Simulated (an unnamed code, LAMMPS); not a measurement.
**Glassy 65SnO2-35SiO2 (mol %) (60 atoms) in motion**

How do the atoms of glassy 65SnO2-35SiO2 (mol %) (60 atoms) move, and what local order do they keep?

Method: Kohn-Sham DFT, RPBE, PAW (set soft_2), plane waves, in the unnamed code.

### 1. Starting point

The cell holds 60 atoms: 13 Sn, 7 Si and 40 O. Its edges and angles: a = 9.248 Å, b = 9.248 Å, c = 9.248 Å, α = 90.0°, β = 90.0°, γ = 90.0°. 60 atoms (13 Sn, 7 Si, 40 O) placed at random at 4.63 g/cm³, melted at 4000 K for 10 ps at fixed volume with the Morse and Coulomb pair potential with partial charges (Pedone, Malavasi, Menziani, Cormack and Segre, J. Phys. Chem. B 110, 11780 (2006)). Quenched from 4000 K to 300 K at 10 K/ps and fixed volume, held 10 ps at zero pressure, then minimised at fixed cell.

Limits known from the start: The quench rate of 10 K/ps is orders of magnitude faster than experiment, which tends to freeze in extra defects. The starting topology of bonds comes from the classical model. Sampling is at Γ alone, for a cell whose shortest periodic width is 9 Å.

### 2. Making the structure

A classical potential supplies the starting structure, since it reaches far longer times than DFT.

This step: classical MD, Morse and Coulomb pair potential with partial charges (Pedone, Malavasi, Menziani, Cormack and Segre, J. Phys. Chem. B 110, 11780 (2006)) (LAMMPS 22 Jul 2025 - Update 4).

Contents of in.lmp:

```
# melt-quench of Sn13Si7O40
units metal
atom_style charge
boundary p p p
region box block 0 9.4857 0 9.4857 0 9.4857
create_box 3 box
mass 1 118.7100   # Sn
mass 2 28.0850   # Si
mass 3 15.9990   # O
create_atoms 1 random 13 405875 NULL overlap 1.5 maxtry 2000
create_atoms 2 random 7 405882 NULL overlap 1.5 maxtry 2000
create_atoms 3 random 40 405889 NULL overlap 1.5 maxtry 2000
pair_style hybrid/overlay pedone 5.5 coul/long 8.0
pair_coeff * * coul/long
pair_coeff 1 3 pedone 0.079400 2.156770 2.633076 3   # Sn-O
pair_coeff 2 3 pedone 0.340554 2.006700 2.100000 1   # Si-O
pair_coeff 3 3 pedone 0.042395 1.379316 3.618701 22   # O-O
set type 1 charge 2.4
set type 2 charge 2.4
set type 3 charge -1.2
kspace_style pppm 1.0e-4
neigh_modify delay 0 every 1 check yes
thermo_style custom step time temp pe press density
thermo_modify norm yes
timestep 0.002
thermo 100
min_style cg
minimize 1e-4 1e-4 200 2000
reset_timestep 0
velocity all create 4000 405876 mom yes dist gaussian
fix lim all nve/limit 0.05
fix lan all langevin 4000 4000 0.2 405877 zero yes
thermo 500
run 1000 post no
# [... 10 lines left out ...]
thermo 1666
fix md all npt temp 300 300 0.2 iso 0 0 2
run 5000 post no
unfix md
thermo 100
min_style cg
minimize 0 1e-3 2000 20000
write_dump all custom glass.dump id type xs ys zs modify sort id
```

On the command line:

```
lmp -in in.lmp -log none -nocite
```

Numbers of over 12 decimals in the logs are rounded to 6 here.

The log of the run:

```text
LAMMPS (22 Jul 2025 - Update 4)
Created orthogonal box = (0 0 0) to (9.4857 9.4857 9.4857)
Created 13 atoms
Created 7 atoms
Created 40 atoms
PPPM initialization ...
  G vector (1/distance) = 0.37837057
  grid = 10 10 10
  estimated relative force accuracy = 7.9924791e-05
   Step          Time           Temp          PotEng         Press         Density
         0   0              0             -3.9032312      676471.5       4.6299748
        76   0.152          0             -15.74135       11670.364      4.6299748
Loop on 1 MPI rank(s) for 76 steps with 60 atoms
Minimization stats:
  Stopping criterion = energy tolerance
[... 37 lines left out ...]
    194922   389.844        315.28117     -15.889571     -17559.944      5.0105376
    196000   392            326.50351     -15.878228      1333.9862      4.9958984
Loop on 1 MPI rank(s) for 5000 steps with 60 atoms
   Step          Time           Temp          PotEng         Press         Density
    196000   392            326.50351     -15.878226      1336.2371      4.9958984
    196017   392.034        326.50351     -15.922175     -4893.1163      4.9958984
Loop on 1 MPI rank(s) for 17 steps with 60 atoms
Minimization stats:
  Stopping criterion = linesearch alpha is zero
  Energy initial, next-to-last, final =
     -15.8782255290887  -15.9221746339359  -15.9221746339359
  Force two-norm initial, final = 10.62529 0.18540074
  Iterations, force evaluations = 17 65
```

### 3. Dynamics at 300 K

A Langevin thermostat couples each atom to a heat bath, at the price of damped dynamics. The time step is 1.0 fs.

Contents of input.yaml:

```yaml
crystal:
  lattice:
    - [9.24821, 0.0, 0.0]
    - [0.0, 9.24821, 0.0]
    - [0.0, 0.0, 9.24821]
  atoms:
    - { symbol: Sn, position: [0.41165, 0.88224, 0.46254] }
    - { symbol: Sn, position: [0.03209, 0.7673, 0.37515] }
    - { symbol: Sn, position: [0.33267, 0.3088, 0.97586] }
    - { symbol: Sn, position: [0.00142, 0.40826, 0.13609] }
    - { symbol: Sn, position: [0.65901, 0.83528, 0.82401] }
    - { symbol: Sn, position: [0.62352, 0.48151, 0.95608] }
    - { symbol: Sn, position: [0.9365, 0.28352, 0.83204] }
    - { symbol: Sn, position: [0.32302, 0.65153, 0.18338] }
    - { symbol: Sn, position: [0.68949, 0.78515, 0.21582] }
    - { symbol: Sn, position: [0.32931, 0.92865, 0.88038] }
    - { symbol: Sn, position: [0.2799, 0.1641, 0.61589] }
    - { symbol: Sn, position: [0.56571, 0.10379, 0.12988] }
    - { symbol: Sn, position: [0.95618, 0.94835, 0.05312] }
    - { symbol: Si, position: [0.6776, 0.6253, 0.53523] }
    - { symbol: Si, position: [0.40436, 0.6164, 0.70494] }
    - { symbol: Si, position: [0.1088, 0.49299, 0.59953] }
    - { symbol: Si, position: [0.71857, 0.32557, 0.37867] }
    - { symbol: Si, position: [0.6575, 0.14135, 0.62673] }
    - { symbol: Si, position: [0.00473, 0.94424, 0.72525] }
    - { symbol: Si, position: [0.2065, 0.12, 0.25614] }
    - { symbol: O, position: [0.28008, 0.08064, 0.40852] }
    - { symbol: O, position: [0.33587, 0.13884, 0.1307] }
    - { symbol: O, position: [0.52391, 0.65617, 0.25393] }
    - { symbol: O, position: [0.04243, 0.58224, 0.4729] }
    - { symbol: O, position: [0.75109, 0.18896, 0.48522] }
    - { symbol: O, position: [0.04149, 0.11523, 0.70063] }
    - { symbol: O, position: [0.91197, 0.77809, 0.1913] }
    - { symbol: O, position: [0.67738, 0.46346, 0.4831] }
    - { symbol: O, position: [0.53535, 0.93994, 0.29783] }
    - { symbol: O, position: [0.30452, 0.15245, 0.83521] }
    - { symbol: O, position: [0.6328, 0.96454, 0.64241] }
    - { symbol: O, position: [0.00961, 0.87074, 0.57142] }
    - { symbol: O, position: [0.67191, 0.6956, 0.00325] }
    - { symbol: O, position: [0.83288, 0.42648, 0.97935] }
    - { symbol: O, position: [0.25554, 0.77102, 0.36519] }
    - { symbol: O, position: [0.71509, 0.66389, 0.69803] }
    - { symbol: O, position: [0.86108, 0.91028, 0.83217] }
    - { symbol: O, position: [0.59675, 0.25997, 0.27552] }
    - { symbol: O, position: [0.11306, 0.90444, 0.86533] }
    - { symbol: O, position: [0.44433, 0.7504, 0.80872] }
    - { symbol: O, position: [0.48486, 0.48434, 0.7792] }
    - { symbol: O, position: [0.74856, 0.20767, 0.75572] }
    - { symbol: O, position: [0.48887, 0.6801, 0.55411] }
    - { symbol: O, position: [0.12936, 0.3687, 0.95254] }
    - { symbol: O, position: [0.95975, 0.15088, 0.99773] }
    - { symbol: O, position: [0.20837, 0.35385, 0.56764] }
    - { symbol: O, position: [0.53612, 0.9791, 0.94157] }
    - { symbol: O, position: [0.3974, 0.49861, 0.05009] }
    - { symbol: O, position: [0.7494, 0.98363, 0.12747] }
    - { symbol: O, position: [0.55152, 0.2792, 0.99296] }
    - { symbol: O, position: [0.09028, 0.99429, 0.2224] }
    - { symbol: O, position: [0.23778, 0.5963, 0.67985] }
    - { symbol: O, position: [0.75138, 0.73007, 0.42097] }
    - { symbol: O, position: [0.98213, 0.43636, 0.69728] }
    - { symbol: O, position: [0.49479, 0.19343, 0.60225] }
    - { symbol: O, position: [0.31924, 0.94414, 0.64724] }
    - { symbol: O, position: [0.13162, 0.27117, 0.242] }
    - { symbol: O, position: [0.12613, 0.57564, 0.17968] }
    - { symbol: O, position: [0.84416, 0.38192, 0.27631] }
    - { symbol: O, position: [0.31147, 0.82389, 0.06547] }
kpoints:
  mp_grid: { grid: [1, 1, 1] }
hamiltonian:
  xc: rpbe
scf:
  occupations: { method: fixed }
output:
  forces: true
md:
  timestep: 1.0
  n_steps: 401
  ensemble: nvt_langevin
  temperature: 300
  initial_velocities: maxwell_boltzmann
  seed: 1378
```

On the command line:

```
dft run input.yaml --threads 4 --pin off --max-ram 8192MiB --backend cpu --events-out ev --progress --plain --runs-dir out
```

The log of the run:

```text
Warning: md: disabling space-group detection — thermal motion breaks the input geometry's symmetry, so no spatial operation reduces the k-mesh or symmetrises the density; time reversal is kept, so that k and −k are solved as one point where they differ and the mesh holds both, and exact exchange and, on two spinor components, a DFT+U term hold to it where the run has them: [...]
Engine: dft, aarch64-unknown-linux-gnu
Pseudopotentials: kind: paw
Pseudopotential: Sn, paw, valence charge 14, recommended cutoff 420 eV (normal), Sn.paw
Pseudopotential: Si, paw, valence charge 4, recommended cutoff 420 eV (normal), Si.paw
Pseudopotential: O, paw, valence charge 6, recommended cutoff 420 eV (normal), O.paw
Functional definition: RPBE
  parameter kappa = 0.804
  parameter beta = 0.066725
  exchange = rpbe_x(kappa = kappa, mu = beta*pi^2/3)
  correlation = pbe_c(beta = beta)
Crystal: 60 atoms, lattice volume = 790.994 Å³
Basis set: ecut = 420 eV, 15515 PW (Γ), exchange–correlation on 128×128×128 points (8 copies of the dense FFT grid, shifted against one another)
Bands: 285, of which v1, the nominal top of the filled ones, is band 225 counted from 1 (224 counted from 0)
Symmetry: 1 space group operations
k-points: 1
Non-local potential: Sn, projectors of the file, l = 0: 2, l = 1: 2, l = 2: 2, l = 3: 2
Non-local potential: Si, projectors of the file, l = 0: 2, l = 1: 2, l = 2: 2
Non-local potential: O, projectors of the file, l = 0: 2, l = 1: 2, l = 2: 1
PAW form: soft (Blöchl's): semilocal exchange-correlation on the pseudo side does not see the compensation charge
PAW frozen core: Sn, regenerated for the run's functional, and the local potential with it (the file was generated under x = pbe(κ = 0.804, μ = 0.219515), c = pbe(β = 0.066725))
PAW frozen core: Si, regenerated for the run's functional, and the local potential with it (the file was generated under x = pbe(κ = 0.804, μ = 0.219515), c = pbe(β = 0.066725))
PAW frozen core: O, regenerated for the run's functional, and the local potential with it (the file was generated under x = pbe(κ = 0.804, μ = 0.219515), c = pbe(β = 0.066725))
PAW one-centre angular grid: Sn, 590 points (default); XC on 64 Gauss nodes
PAW one-centre angular grid: Si, 110 points (default); XC on 64 Gauss nodes
PAW one-centre angular grid: O, 110 points (default); XC on 64 Gauss nodes
Initial density: superposition of atomic densities (neutral atoms: chi_scale 0, normalization atom), corrected by the library's trained network
Initial wavefunctions: pseudopotential atomic-orbital guess
Functional: x = rpbe, c = pbe(β = 0.066725)
SCF iter   1: F=—  HF=-105671.640345 eV  |F-HF|=—  |Δ(HF+E_count)|=         —  Δρ=6.35e-3  dr2=3.16e-1  ethr=1.77e-3  ⟨swp⟩=4.0  Hψ=959  notcnv=0  defer=58
preconditioner: auto → Resta (q_TF=auto, 2.484 Å⁻¹)  ε∞=3.3  [insulator: Δε(μ)=0.889 eV  Ē_g=18.605 eV  n_scr=202 (ndim 8)  ℏωp=28.0 eV  f_vac=0.121  ε∞_Penn≈3.3]
SCF iter   2: F=—  HF=-105671.590261 eV  |F-HF|=—  |Δ(HF+E_count)|=   5.01e-2  Δρ=3.08e-3  dr2=4.77e-2  ethr=7.03e-5  ⟨swp⟩=2.0  Hψ=412  notcnv=0  defer=58
SCF iter   3: F=—  HF=-105671.588507 eV  |F-HF|=—  |Δ(HF+E_count)|=   1.75e-3  Δρ=1.18e-3  dr2=1.15e-2  ethr=1.06e-5  ⟨swp⟩=2.0  Hψ=353  notcnv=0  defer=58
SCF iter   4: F=—  HF=-105671.588871 eV  |F-HF|=—  |Δ(HF+E_count)|=   3.64e-4  Δρ=4.46e-4  dr2=1.53e-3  ethr=2.56e-6  ⟨swp⟩=2.0  Hψ=353  notcnv=0  defer=58
SCF iter   5: F=—  HF=-105671.589031 eV  |F-HF|=—  |Δ(HF+E_count)|=   1.60e-4  Δρ=1.78e-4  dr2=2.48e-4  ethr=3.40e-7  ⟨swp⟩=2.0  Hψ=388  notcnv=0  defer=58
SCF iter   6: F=—  HF=-105671.589223 eV  |F-HF|=—  |Δ(HF+E_count)|=   1.92e-4  Δρ=8.11e-5  dr2=5.18e-5  ethr=5.52e-8  ⟨swp⟩=2.0  Hψ=386  notcnv=0  defer=55
SCF iter   7: F=—  HF=-105671.591108 eV  |F-HF|=—  |Δ(HF+E_count)|=   1.88e-3  Δρ=3.78e-5  dr2=1.08e-5  ethr=1.15e-8  ⟨swp⟩=2.0  Hψ=510  notcnv=0  defer=55
SCF iter   8: F=—  HF=-105671.591112 eV  |F-HF|=—  |Δ(HF+E_count)|=   4.29e-6  Δρ=1.14e-5  dr2=1.10e-6  ethr=2.40e-9  ⟨swp⟩=2.0  Hψ=369  notcnv=0  defer=55
SCF iter   9: F=—  HF=-105671.591114 eV  |F-HF|=—  |Δ(HF+E_count)|=   1.68e-6  Δρ=7.08e-6  dr2=3.61e-7  ethr=2.45e-10  ⟨swp⟩=2.0  Hψ=390  notcnv=0  defer=55
SCF iter  10: F=-105671.591114 eV  HF=-105671.591114 eV  |F-HF|=3.94e-8  |Δ(HF+E_count)|=   1.19e-7  Δρ=2.25e-6  dr2=4.08e-8  ethr=1.33e-11  ⟨swp⟩=3.0  Hψ=1013  notcnv=0
SCF 1 converged in 10 iterations: F = -105671.591114 eV  dr2 = 4.08e-8
  greatest PAW one-centre occupation: 0.996 electrons in one spin orbital (limit 2), on the Sn atom at site 2 (counted from 0), in its partial waves of l = 2
md step     0: t =     0.00 fs  T =   295.0 K  F+E_penalty+E_count = -105671.59111401 eV  E_kin = 2.287902 eV  (10 SCF iters)
[...]
md step     1: t =     1.00 fs  T =   290.7 K  F+E_penalty+E_count = -105671.58202101 eV  E_kin = 2.254397 eV  (8 SCF iters)
[...]
md step     2: t =     2.00 fs  T =   293.8 K  F+E_penalty+E_count = -105671.58166246 eV  E_kin = 2.278961 eV  (8 SCF iters)
md step     3: t =     3.00 fs  T =   300.5 K  F+E_penalty+E_count = -105671.58724480 eV  E_kin = 2.330414 eV  (8 SCF iters)
md step     4: t =     4.00 fs  T =   298.2 K  F+E_penalty+E_count = -105671.59863371 eV  E_kin = 2.312512 eV  (8 SCF iters)
md step     5: t =     5.00 fs  T =   306.5 K  F+E_penalty+E_count = -105671.62429929 eV  E_kin = 2.377361 eV  (6 SCF iters)
md step     6: t =     6.00 fs  T =   316.4 K  F+E_penalty+E_count = -105671.66534667 eV  E_kin = 2.453551 eV  (6 SCF iters)
md step     7: t =     7.00 fs  T =   324.2 K  F+E_penalty+E_count = -105671.71518663 eV  E_kin = 2.514493 eV  (6 SCF iters)
md step     8: t =     8.00 fs  T =   329.4 K  F+E_penalty+E_count = -105671.77872897 eV  E_kin = 2.554856 eV  (6 SCF iters)
md step     9: t =     9.00 fs  T =   331.7 K  F+E_penalty+E_count = -105671.85389161 eV  E_kin = 2.572207 eV  (6 SCF iters)
md step    10: t =    10.00 fs  T =   333.1 K  F+E_penalty+E_count = -105671.92903505 eV  E_kin = 2.583333 eV  (8 SCF iters)
md step    11: t =    11.00 fs  T =   326.2 K  F+E_penalty+E_count = -105672.00318298 eV  E_kin = 2.529900 eV  (6 SCF iters)
md step    12: t =    12.00 fs  T =   329.0 K  F+E_penalty+E_count = -105672.07911339 eV  E_kin = 2.551424 eV  (6 SCF iters)
md step    13: t =    13.00 fs  T =   334.0 K  F+E_penalty+E_count = -105672.15241181 eV  E_kin = 2.590057 eV  (6 SCF iters)
md step    14: t =    14.00 fs  T =   328.7 K  F+E_penalty+E_count = -105672.21596584 eV  E_kin = 2.549237 eV  (6 SCF iters)
md step    15: t =    15.00 fs  T =   324.6 K  F+E_penalty+E_count = -105672.27076592 eV  E_kin = 2.517243 eV  (6 SCF iters)
md step    16: t =    16.00 fs  T =   329.5 K  F+E_penalty+E_count = -105672.31832251 eV  E_kin = 2.555232 eV  (6 SCF iters)
md step    17: t =    17.00 fs  T =   334.6 K  F+E_penalty+E_count = -105672.35541722 eV  E_kin = 2.594995 eV  (6 SCF iters)
md step    18: t =    18.00 fs  T =   343.2 K  F+E_penalty+E_count = -105672.38079393 eV  E_kin = 2.661931 eV  (6 SCF iters)
md step    19: t =    19.00 fs  T =   344.6 K  F+E_penalty+E_count = -105672.39434282 eV  E_kin = 2.672791 eV  (6 SCF iters)
md step    20: t =    20.00 fs  T =   351.2 K  F+E_penalty+E_count = -105672.39680876 eV  E_kin = 2.723592 eV  (9 SCF iters)
md step    21: t =    21.00 fs  T =   345.3 K  F+E_penalty+E_count = -105672.38855913 eV  E_kin = 2.678332 eV  (6 SCF iters)
md step    22: t =    22.00 fs  T =   342.0 K  F+E_penalty+E_count = -105672.37034704 eV  E_kin = 2.652423 eV  (6 SCF iters)
md step    23: t =    23.00 fs  T =   351.1 K  F+E_penalty+E_count = -105672.34540161 eV  E_kin = 2.723169 eV  (6 SCF iters)
[...]
md step   394: t =   394.00 fs  T =   280.0 K  F+E_penalty+E_count = -105671.91824409 eV  E_kin = 2.171938 eV  (6 SCF iters)
md step   395: t =   395.00 fs  T =   268.9 K  F+E_penalty+E_count = -105671.90127928 eV  E_kin = 2.085130 eV  (6 SCF iters)
md step   396: t =   396.00 fs  T =   265.5 K  F+E_penalty+E_count = -105671.88328216 eV  E_kin = 2.058772 eV  (6 SCF iters)
md step   397: t =   397.00 fs  T =   265.9 K  F+E_penalty+E_count = -105671.86737913 eV  E_kin = 2.062212 eV  (6 SCF iters)
md step   398: t =   398.00 fs  T =   262.9 K  F+E_penalty+E_count = -105671.86169432 eV  E_kin = 2.038717 eV  (6 SCF iters)
md step   399: t =   399.00 fs  T =   261.7 K  F+E_penalty+E_count = -105671.86612786 eV  E_kin = 2.029536 eV  (6 SCF iters)
md step   400: t =   400.00 fs  T =   267.7 K  F+E_penalty+E_count = -105671.87719021 eV  E_kin = 2.076526 eV  (8 SCF iters)
[...]
md step   401: t =   401.00 fs  T =   269.4 K  F+E_penalty+E_count = -105671.89612887 eV  E_kin = 2.089576 eV  (8 SCF iters)
SCF converged after 8 iterations
Free energy (F): -105671.896129 eV
Harris-Foulkes:  -105671.896129 eV  (|F-HF|=2.05e-8)
Internal energy: -105671.896129 eV  (E = F + TS)
E sigma→0 (E₀):  -105671.896129 eV
Fermi energy:    6.366775 eV
--- Per-component energies (eV) ---
  E_band       = -1921.915316
  E_kinetic    = 9823.349725
  E_local      = -33193.834429  (includes V_loc(G=0)·N_el)
  E_nonlocal   = 1662.506558
  E_hartree    = 15686.636216
  E_xc         = -8301.180657
  E_vxc        = -5307.849848  (∫ρ·V_xc dr)
  E_paw        = -64023.514924  (= ΣΔE_a)
  E_vpaw       = -6279.458927  (= ΣTr[D̂ρ^β])
  E_aug_tail   = 0.097841  (compensation charges beyond the density's cutoff)
  E_ewald      = -27325.294132
  E_core_change = -0.662327  (= ΣΔE_core)
  E_smearing   = -0.000000  (= −TS)
  E_closure    = -0.000000  (closes the sum)
  Σ components = -105671.896129   (vs F -105671.896129, Δ=0.00e0)
--- Forces (eV/Å), atoms counted from 1 ---
  atom   1  Sn     0.88716945    -0.19314626    -0.27093626
  atom   2  Sn     0.26254149    -1.10437428     0.72545419
  atom   3  Sn     1.16473560     0.19788381    -0.90329544
  atom   4  Sn     0.94592710     0.41448638    -1.27606522
  atom   5  Sn    -1.36927235     0.03532217    -0.09242465
  atom   6  Sn     0.10809959    -0.50102468     0.52152526
  atom   7  Sn     0.34386764     0.22185465     0.22471421
  atom   8  Sn    -0.16248120    -1.11732649     0.37821549
  atom   9  Sn    -0.27112403     0.92788951     0.28290588
  atom  10  Sn    -0.62829682     0.55670002     0.80867594
  atom  11  Sn     0.37029517    -0.28854518     2.29470851
  atom  12  Sn     0.19176496    -0.25476825     0.39880135
  atom  13  Sn    -0.13031506    -0.27513579    -1.19873992
  atom  14  Si    -0.22397340    -0.23692666     0.17229226
[...]
atom  59  O      0.09434800     0.39953322     0.28886305
  atom  60  O      0.03493112     1.18254207    -0.97606142
  max |Σ_I F_I| component: 1.93e-4 eV/Å
--- MD trajectory: 401 steps, t = 0.0 → 401.0 fs ---
  final state: T = 269.4 K   F+E_penalty+E_count = -105671.89612887 eV   E_kin = 2.089576 eV
```

Wall time 23 min (4 threads of Arm Neoverse V2, shared host); peak memory 1 GiB.

In the SCF lines HF is the Harris–Foulkes energy and dr2 the Hartree energy of the density residual, in eV; the loop may stop once dr2 is under the threshold and the program's other checks hold. Hψ counts applications of the Hamiltonian.

The program notes that it switched symmetry off.

The trajectory, sampled:

```tsv
time (fs)	T (K)	potential (meV/atom)
0.0	295	0.0
27.0	353	-10.1
53.0	288	-8.9
80.0	294	-6.9
107.0	294	-5.4
134.0	303	-7.3
160.0	269	-7.8
187.0	269	-8.6
214.0	285	-8.7
241.0	270	-7.4
267.0	247	-9.5
294.0	314	-10.1
321.0	277	-7.1
348.0	328	-18.3
374.0	323	-8.8
401.0	269	-5.1
```

Mean square displacement from the first frame to the last: Sn 0.022 Å², Si 0.020 Å², O 0.035 Å².

Table of mean square displacement by time lag:

```tsv
time lag (fs)	O (Å²)	Si (Å²)	Sn (Å²)
1.0	4.4e-5	2.3e-5	6.7e-6
9.0	0.00322	0.00168	5.2e-4
17.0	0.00963	0.00462	0.00174
26.0	0.0173	0.00728	0.00373
34.0	0.0231	0.00874	0.00584
42.0	0.0279	0.00988	0.00808
51.0	0.0322	0.0110	0.0106
59.0	0.0351	0.0118	0.0127
67.0	0.0374	0.0127	0.0147
76.0	0.0398	0.0140	0.0167
84.0	0.0419	0.0153	0.0182
92.0	0.0436	0.0163	0.0195
101.0	0.0447	0.0169	0.0207
109.0	0.0451	0.0173	0.0216
117.0	0.0453	0.0180	0.0223
126.0	0.0455	0.0186	0.0229
134.0	0.0455	0.0190	0.0232
142.0	0.0454	0.0189	0.0234
151.0	0.0452	0.0185	0.0235
159.0	0.0450	0.0182	0.0235
167.0	0.0447	0.0182	0.0233
176.0	0.0441	0.0182	0.0229
184.0	0.0433	0.0184	0.0224
192.0	0.0425	0.0187	0.0219
201.0	0.0419	0.0187	0.0212
```

Over the second half of 401 fs the temperature averages 284 K with swings of 22 K r.m.s. From first frame to last O has the largest mean square displacement, 0.035 Å² at the end; the farthest move is 0.32 Å. Over this window the atoms only vibrate about their places. The count of bonds goes from 103 in the first frame to 104 in the last, by one set of cutoffs: 0 pairs passed out of them and 1 came within. The run spans 0.40 ps, too short for its means to be equilibrium values.

(Continued in part 2 of 2.)

[Logs are printed without paths, hosts, clocks, repeated set-up lines and the standing remarks that a program may print on its own settings, such as how far it seeks lower states.]

[Hosts, paths, dates, database ids (printed as entryN), source tags and the programs' standing remarks are cut or masked in the printed files.]
